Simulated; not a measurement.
# Bands by layer and vacuum level of the (311) face of fcc Ca (9-atom slab), part 3 of 3

Aim: the bands that angle-resolved photoemission would see on the (311) face of fcc Ca (9-atom slab), and the vacuum level.

DFT, LDA, plane-wave PAW, default files, scalar-relativistic.

So far, work function, upper face (eV): step 3 (relaxing the atoms) 2.84; step 4 (bands by layer) 2.85.

## (5) Before relaxation

The unrelaxed cell shows how much of the result comes from relaxation.

input.yaml reads:

```yaml
crystal:
  lattice:
    - [3.951595536, 0.0, 0.0]
    - [-5.927393304, 6.552979858, 0.0]
    - [0.0, 0.0, 27.4797279843]
  atoms:
    - { symbol: Ca, position: [0.363636364, 0.575757576, 0.745266765] }
    - { symbol: Ca, position: [0.181818182, 0.121212121, 0.683950074] }
    - { symbol: Ca, position: [1.0, 0.666666667, 0.622633383] }
    - { symbol: Ca, position: [0.818181818, 0.212121212, 0.561316691] }
    - { symbol: Ca, position: [0.636363636, 0.757575758, 0.5] }
    - { symbol: Ca, position: [0.454545455, 0.303030303, 0.438683309] }
    - { symbol: Ca, position: [0.272727273, 0.848484848, 0.377366617] }
    - { symbol: Ca, position: [0.090909091, 0.393939394, 0.316049926] }
    - { symbol: Ca, position: [0.909090909, 0.939393939, 0.254733235] }
kpoints:
  mp_grid: { grid: [12, 12, 1] }
scf:
  occupations: { method: fermi_dirac, width: 0.05 }
  n_extra_bands: 23
hamiltonian:
  xc: lda
  pseudopotentials: { kind: paw }
output:
  forces: true
  write_potential: true
  volumetric_format: []
  efg: { contact_densities: true }
  dos:
    projected: true
    de: 0.05
    e_range: [-30, 12]
    method: { smearing: { sigma: 0.15, scheme: gaussian } }
  eigenstates:
    kpoints:
      - [0.5, 0.0, 0.0]
      - [0.46428571, 0.0, 0.0]
      - [0.42857143, 0.0, 0.0]
      - [0.39285714, 0.0, 0.0]
      - [0.35714286, 0.0, 0.0]
      - [0.32142857, 0.0, 0.0]
      # [... 38 more points ...]
      - [0.4, -0.4, 0.0]
      - [0.45, -0.45, 0.0]
    e_range: [-8.0, 4.0]
    unfold:
      supercell_matrix: [[1, 0, 0], [0, 1, 0], [0, 0, 1]]
      layers:
        axis: 3
        edges: [0.109171, 0.346708, 0.408025, 0.591975, 0.653291, 0.890828]
```

Run with:

```sh
$ dft run input.yaml --threads 4 --pin off --max-ram 8192MiB --backend cpu --events-out ev --progress --plain --runs-dir out
```

Numbers of over 12 decimals in the logs are rounded to 6 here.

What it wrote:

```text
[...]
Crystal: 9 atoms, lattice volume = 711.580 Å³
Basis set: ecut = 420 eV, 13989 PW (Γ)
Bands: 68, of which v1, the nominal top of the filled ones, is band 45 counted from 1 (44 counted from 0)
Symmetry: 4 space group operations
[...]
k-points: 43 of 144
[...]
SCF iter   1: F=—  HF=-15951.253934 eV  |F-HF|=—  |Δ(HF+E_count)|=         —  Δρ=3.65e-3  dr2=2.65e0  ethr=1.77e-3  ⟨swp⟩=13.0  Hψ=18635  notcnv=0  defer=75
[...]
SCF iter   9: F=-15951.179475 eV  HF=-15951.179475 eV  |F-HF|=3.73e-9  |Δ(HF+E_count)|=   1.72e-8  Δρ=6.71e-7  dr2=7.33e-9  ethr=1.11e-10  ⟨swp⟩=8.8  Hψ=15309  notcnv=0
SCF 1 converged in 9 iterations: F = -15951.179475 eV  dr2 = 7.33e-9
[...]
SCF converged after 9 iterations
Free energy (F): -15951.179475 eV
[...]
Internal energy: -15951.070134 eV  (E = F + TS)
E sigma→0 (E₀):  -15951.124805 eV
Entropy (-TS):   -0.109341 eV (-12.149 meV/atom)
Fermi energy:    1.318420 eV
[...]
--- Forces (eV/Å), atoms counted from 1 ---
  atom   1  Ca     0.00000000     0.02061496    -0.34876372
  atom   2  Ca     0.00000000     0.02065955    -0.12112493
  atom   3  Ca    -0.00000000    -0.03554214     0.10868737
  atom   4  Ca     0.00000000     0.00358766     0.00779556
  atom   5  Ca     0.00000000     0.00000000    -0.00000000
  atom   6  Ca    -0.00000000    -0.00358766    -0.00779556
  atom   7  Ca     0.00000000     0.03554214    -0.10868737
  atom   8  Ca    -0.00000000    -0.02065955     0.12112493
  atom   9  Ca    -0.00000000    -0.02061496     0.34876372
  max |Σ_I F_I| component: 2.48e-24 eV/Å
[...]
atom   1  Ca V_zz =    -1.604841   η = 0.8321   by run symmetry: allowed
            electrostatic potential = -2205.120230 V   contact ρ = 40978.520243 e/Å³
  atom   2  Ca V_zz =    +1.259550   η = 0.3062   by run symmetry: allowed
            electrostatic potential = -2205.655511 V   contact ρ = 40976.460203 e/Å³
  atom   3  Ca V_zz =    +0.301620   η = 0.2501   by run symmetry: allowed
            electrostatic potential = -2205.925371 V   contact ρ = 40975.900537 e/Å³
  atom   4  Ca V_zz =    +0.190564   η = 0.1735   by run symmetry: allowed
            electrostatic potential = -2205.906459 V   contact ρ = 40975.943023 e/Å³
  atom   5  Ca V_zz =    +0.226680   η = 0.2842   by run symmetry: allowed
            electrostatic potential = -2205.883396 V   contact ρ = 40975.995187 e/Å³
  atom   6  Ca V_zz =    +0.190564   η = 0.1735   by run symmetry: allowed
            electrostatic potential = -2205.906459 V   contact ρ = 40975.943023 e/Å³
  atom   7  Ca V_zz =    +0.301620   η = 0.2501   by run symmetry: allowed
            electrostatic potential = -2205.925371 V   contact ρ = 40975.900537 e/Å³
  atom   8  Ca V_zz =    +1.259550   η = 0.3062   by run symmetry: allowed
            electrostatic potential = -2205.655511 V   contact ρ = 40976.460203 e/Å³
  atom   9  Ca V_zz =    -1.604841   η = 0.8321   by run symmetry: allowed
            electrostatic potential = -2205.120230 V   contact ρ = 40978.520243 e/Å³
--- Band table (eV; the first three rows and the last of 43) ---
  k-point 0: bands = [... 41 lower, 0.4121, 0.6773, 0.9677, 1.0356, 1.1949, 1.3347, 1.4234, 1.5718, ... 19 higher]
  k-point 1: bands = [... 41 lower, 0.2312, 0.5442, 0.8525, 1.0978, 1.2568, 1.3506, 1.4853, 1.6141, ... 19 higher]
  k-point 2: bands = [... 41 lower, 0.0781, 0.2982, 0.6189, 0.9934, 1.3760, 1.4713, 1.5622, 1.7452, ... 19 higher]
  k-point 42: bands = [... 41 lower, 0.7072, 0.7768, 1.1047, 1.2841, 1.3398, 1.5547, 1.5905, 1.6848, ... 19 higher]
```

The job ended after 70 s (4 threads of Arm Neoverse V2, shared host; peak memory 2.4 GiB).

This step gave:

```
free energy                                    : -15951.1795 eV
energy at zero smearing                        : -15951.1248 eV
smearing term TS                               : 0.1093 eV
Fermi energy                                   : 1.318 eV
share of occupied states in no projected shell : 0.0606 of the occupied states in the window
DOS at the Fermi level                         : 12.96 states/eV/cell
work function, upper face                      : 2.860 eV
work function, lower face                      : 2.860 eV
```

A(k,E), total over k along the path and E. Zero: Fermi level.

Ten even steps from '0' (0.0 eV⁻¹) to '9' (14.4 eV⁻¹), each cell a mean:
```
567777666555455456776656666555
666677666667755457777666666556
899888655566788899877655568998
765554554554578975544554456777
544322234321366743221234543455
443221123211233122111122223343
333222222221231112222222221113
223223211122221101222211001012
001321111122101111222211110110
000111000002100111232100001100
000011111111200011111111111100
000001110011000000001110011000
000000111110000000000111110000
000000000000000000000000000000
000000000000000000000000000000
000000000000000000000000000000
000000000000000000000000000000
000000000000000000000000000000
000000000000000000000000000000
000000000000000000000000000000
000000000000000000000000000000
000000000000000000000000000000
```
Columns: k along the path (Å⁻¹) from 0 to 3.82 (not evenly spaced); rows upwards: E (eV) from -7.7 to 1.82.

Peaks of A(k,E) at the labelled points: for each region the eleven nearest the zero at most, each over 6 % of that point's highest, and the highest may be left out; weight and spread sum the levels within three half widths or 0.3 eV, so near peaks share levels. Peaks of the spectral function, the first 40 of 155 rows:

```tsv
point	weight on	E (eV)	A (1/eV)	weight near the peak	rms spread of levels (eV)
(½,0)	total	-1.26	9.205	4	0.124
(½,0)	total	-1.1	7.051	4	0.124
(½,0)	total	-0.98	6.384	4	0.124
(½,0)	total	-0.64	5.567	2	0.125
(½,0)	total	-0.32	8.884	3	0.073
(½,0)	total	0.1	13.03	5	0.122
(½,0)	total	0.46	13.22	8	0.18
(½,0)	total	0.58	13.72	8	0.166
(½,0)	total	0.74	13.11	7	0.148
(½,0)	total	0.88	12.08	6	0.164
(½,0)	total	1.2	12.77	5	0.133
(½,0)	top	-1.26	1.11	0.716	0.12
(½,0)	top	-1.08	1.503	0.716	0.12
(½,0)	top	-0.98	1.64	0.716	0.12
(½,0)	top	-0.64	1.559	0.405	0.106
(½,0)	top	-0.3	2.087	0.627	0.064
(½,0)	top	0.1	3.103	1.267	0.126
(½,0)	top	0.4	2.813	1.493	0.168
(½,0)	top	0.6	3.316	2.089	0.157
(½,0)	top	0.74	4.692	1.788	0.115
(½,0)	top	1.2	3.243	1.152	0.13
(½,0)	top	1.56	1.686	1.315	0.198
(½,0)	middle	-1.26	4.588	1.443	0.096
(½,0)	middle	-0.64	1.486	0.791	0.114
(½,0)	middle	-0.38	3.427	1.335	0.134
(½,0)	middle	0.1	4.244	1.527	0.117
(½,0)	middle	0.48	4.778	2.037	0.133
(½,0)	middle	0.88	4.465	1.873	0.179
(½,0)	middle	1.14	4.013	2.218	0.157
(½,0)	middle	1.54	1.564	0.637	0.189
Γ	total	-0.9	4.962	2	0.133
Γ	total	-0.64	5.254	3	0.227
Γ	total	-0.3	8.347	3	0.095
Γ	total	-0.12	7.314	5	0.172
Γ	total	0.04	8.317	4	0.137
Γ	total	0.24	6.894	5	0.199
Γ	total	0.5	9.215	4	0.171
Γ	total	0.74	6.923	5	0.198
Γ	total	0.94	11.08	5	0.148
Γ	total	1.06	9.389	5	0.129
```

Simulated valence spectra by photon energy, shown to 13 eV, since a deeper line would dwarf them at some energies; the 100 % can be that line's tail at the edge; this run's widths, added to any smearing of the DOS itself: Gaussian 0.45 eV, Lorentzian 0.05 eV plus 0.05 an eV of depth. Table of intensity by binding energy, zero at the Fermi level; values in % of the maximum within 13 eV:

```tsv
binding energy (eV)	21.2 eV	60 eV	1486.7 eV	9251.7 eV
-1.0	0.671	0.735	2.71	1.23
-0.5	3.59	3.65	4.33	2.58
0.0	77.1	76.7	38.4	31.3
0.5	71.4	72.6	91.1	87.4
1.0	34.5	36.5	99.7	99.8
1.5	16.6	18.5	83.8	84.7
2.0	8.87	10.6	70.3	71.1
2.5	5.07	6.38	55.4	55.8
3.0	3.00	3.83	40.4	40.2
3.5	1.59	2.00	24.8	23.8
4.0	0.520	0.677	9.36	7.40
4.5	0.183	0.292	4.49	2.10
5.0	0.115	0.218	3.88	1.32
5.5	0.0837	0.187	3.79	1.06
6.0	0.0649	0.171	3.83	0.937
6.5	0.0522	0.163	3.96	0.878
7.0	0.0430	0.159	4.13	0.853
7.5	0.0362	0.159	4.34	0.851
8.0	0.0309	0.161	4.59	0.864
8.5	0.0267	0.165	4.87	0.889
9.0	0.0233	0.171	5.19	0.925
9.5	0.0206	0.179	5.56	0.971
10.0	0.0183	0.188	5.97	1.03
10.5	0.0164	0.199	6.43	1.09
11.0	0.0147	0.213	6.96	1.17
11.5	-	0.228	7.56	1.26
12.0	-	0.246	8.24	1.36
12.5	-	0.267	9.01	1.48
```

Maxima picked by a test of local sharpness, so broad peaks and shoulders can be missing; peaks within 0.45 eV of a curve's cut are left out. Valence peaks, by row:

```tsv
photon energy (eV)	binding energy (eV)	height (% of the maximum within 13 eV)	main shell	its share (%)
21.2	0.2	100	Ca 3d*	96.82
60	23.3	60.54	Ca 3p	99.92
60	0.2	100	Ca 3d*	95.38
1487	23.1	2209	Ca 3p	99.97
1487	0.95	100	Ca 4s	94.91
9252	23.1	355.1	Ca 3p	99.81
9252	1	100	Ca 4s	99.59
```

The planar mean, electrostatic potential oscillates, so the rows of the table below give means over windows of 1.72 Å about each position, cut where the curve ends. Its maxima inside the range that stand out by 2 % of the span (Å: eV): 7.9: -1.53, 9.6: -1.31, 11.2: -1.32, 12.9: -1.30, 14.6: -1.30, 16.3: -1.32, 17.9: -1.31, 19.6: -1.53. Its minima: 7.0: -4.06, 8.7: -3.87, 10.3: -3.82, 12.0: -3.87, 13.7: -3.88, 15.5: -3.87, 17.2: -3.82, 18.7: -3.87, 20.5: -4.06.

From the Fermi level. The planar mean, electrostatic potential by z; means over each step:

```tsv
z (Å)	planar mean, electrostatic potential (eV)
0.86	2.86
2.58	2.85
4.30	2.71
6.02	0.158
7.74	-2.83
9.46	-2.62
11.18	-2.64
12.90	-2.64
14.62	-2.64
16.34	-2.63
18.06	-2.62
19.78	-2.83
21.50	0.299
23.22	2.72
24.94	2.85
26.66	2.86
```

Spectra as before, but with a recipe of its own (widths, and in some runs the light), which changes peak heights and what is resolved: Gaussian 0.45 eV, Lorentzian 0.05 eV plus 0.05 times the binding energy, linear light, analyser at 30°, emission 45° from the normal, Fermi edge at 77 K; some photon energies differ too.

Levels are drawn here with a half width of 0.08 eV, so heights of A(k,E) don't compare between steps with other widths.

The two runs compared:

```tsv
quantity	this run	base run	difference
work function, upper face (eV)	2.8598	2.8455	0.0143
work function, lower face (eV)	2.8598	2.8455	0.0143
DOS at the Fermi level (states/eV/cell)	12.958	11.877	1.08
```

## (6) Outcome

| Property | Result |
| --- | --- |
| work function | 2.85 eV |

**Reading.** The Fermi level of the (311) face of fcc Ca (9-atom slab) lies 2.85 eV below the vacuum. No level with weight over 0.3 between −3.0 and 1.8 eV at the labelled points has over 36 % of its weight in the top region and under 6 % in the middle, the test used here for a surface state; levels near these limits can still be surface states of a thicker slab. At 21.2 eV the valence spectrum has its highest listed peak within 10.8 eV at 0.1 eV (Ca 3d*). At 1486.7 eV the valence spectrum has its highest listed peak within 13 eV at 0.8 eV (Ca 4s), and the deeper Ca 3p line at 22.9 eV is higher still (without the spin–orbit splitting that a measurement shows). The shell named is the one with most of the intensity, cross sections included, not always the one with most states there. In the main run, from 1486.7 eV towards hard X-rays the Ca 4s share grows by 13 points, as its cross section falls more slowly with photon energy than those of the shells it gains on. With the starting positions, the work function stays within 0.02 eV. Small or evenly spaced maxima in the DOS and spectra can be ripples of the k-mesh or the slab's few quantum-well levels. The slab's own atoms span 12.1 Å, so bulk bands appear as a few quantum-well levels, and states of the two faces can mix.

[Logs are printed without paths, hosts, clocks, repeated set-up lines and the standing remarks that a program may print on its own settings, such as how far it seeks lower states.]

[Hosts, paths, dates, database ids (printed as entryN), source tags and the programs' standing remarks are cut or masked in the printed files.]

[Maps of the electrostatic potential energy from the program leave out the sawtooth potential of an applied field or a dipole correction, so their vacuum need not be flat; work functions include it.]
